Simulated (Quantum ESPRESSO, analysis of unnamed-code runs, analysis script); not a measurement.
Entries from a set of simulations; values are calculated unless marked as measured.

**Y_Al in Al2O3 (R-3c): levels at two cutoffs (Quantum ESPRESSO)**

The cell holds 80 atoms: 31 Al, 1 Y and 48 O. Its edges and angles: a = 10.292 Å, b = 10.292 Å, c = 10.292 Å, α = 55.4°, β = 55.4°, γ = 55.4°. It derives from Al2O3 (space group R-3c). Nearest the centre at fractional (0.426, 0.426, 0.426): Y2 at 0.31 Å, O47 at 2.06 Å, O18 at 2.06 Å, O25 at 2.06 Å, O49 at 2.17 Å, O26 at 2.17 Å, O20 at 2.17 Å, Al1 at 2.63 Å. The cell carries charge +1.

```
method                                   : Quantum ESPRESSO plane-wave DFT, PBEsol, GBRV 1.5 PBEsol potentials; relaxation of all atoms of a defect supercell at fixed charge in a uniform background (and 2 further levels or steps)
program                                  : Quantum ESPRESSO 7.5 and analysis script
settings of one run                      : k points one point (1/4, 1/4, 1/4), cutoff 544.228 eV, 200 bands, valence Y: 11.0, O: 6.0, Al: 3.0 e, potential kinds Y: us, O: us, Al: us, pp set GBRV 1.5 PBEsol, ecut scale 0.9, cell from relaxed with Quantum ESPRESSO at this level in an earlier run
cost                                     : 6 runs, 47 min in all on 4 MPI ranks of Arm Neoverse V1, shared host (the runs of this entry)
notes                                    : The cell carries charge +1 in a uniform background. The program’s warnings: the system is metallic, specify occupations. The cutoff of 40 Ry gives (+1/0) at 0.10 eV from the valence top, in doubt (see the remarks), in a gap of 5.99 eV (charges −1 to +1 were run). Of the steps between neighbouring charges, (0/−1) (6.54 eV) lies outside the gap. Where such a step puts a carrier into a host band, it costs more at these k-points than at the band edge (no band-filling term is applied), and its value means little; where the carrier stays bound, the too small gap or a large relaxation puts the step outside. Keep in mind: one k-point off the zone centre stands for the whole zone; PBEsol makes the gap too small and tends to spread out bound carriers.
difference in the gap                    : 0.047 eV
largest difference in a level            : 0.041 eV
largest difference in a formation energy : 0.047 eV
```

The corrected levels differ by at most 0.041 eV, at (0/−1), the gaps by 0.047 eV and the formation energies by 0.047 eV. The cutoff of 27 Ry gives (+1/0) at 0.10 eV from the valence top, in doubt (see the remarks), in a gap of 5.94 eV (charges −1 to +1 were run).

[Logs are printed without paths, hosts, clocks, repeated set-up lines and the standing remarks that a program may print on its own settings, such as how far it seeks lower states.]

[Hosts, paths, dates, database ids (printed as entryN), source tags and the programs' standing remarks are cut or masked in the printed files.]
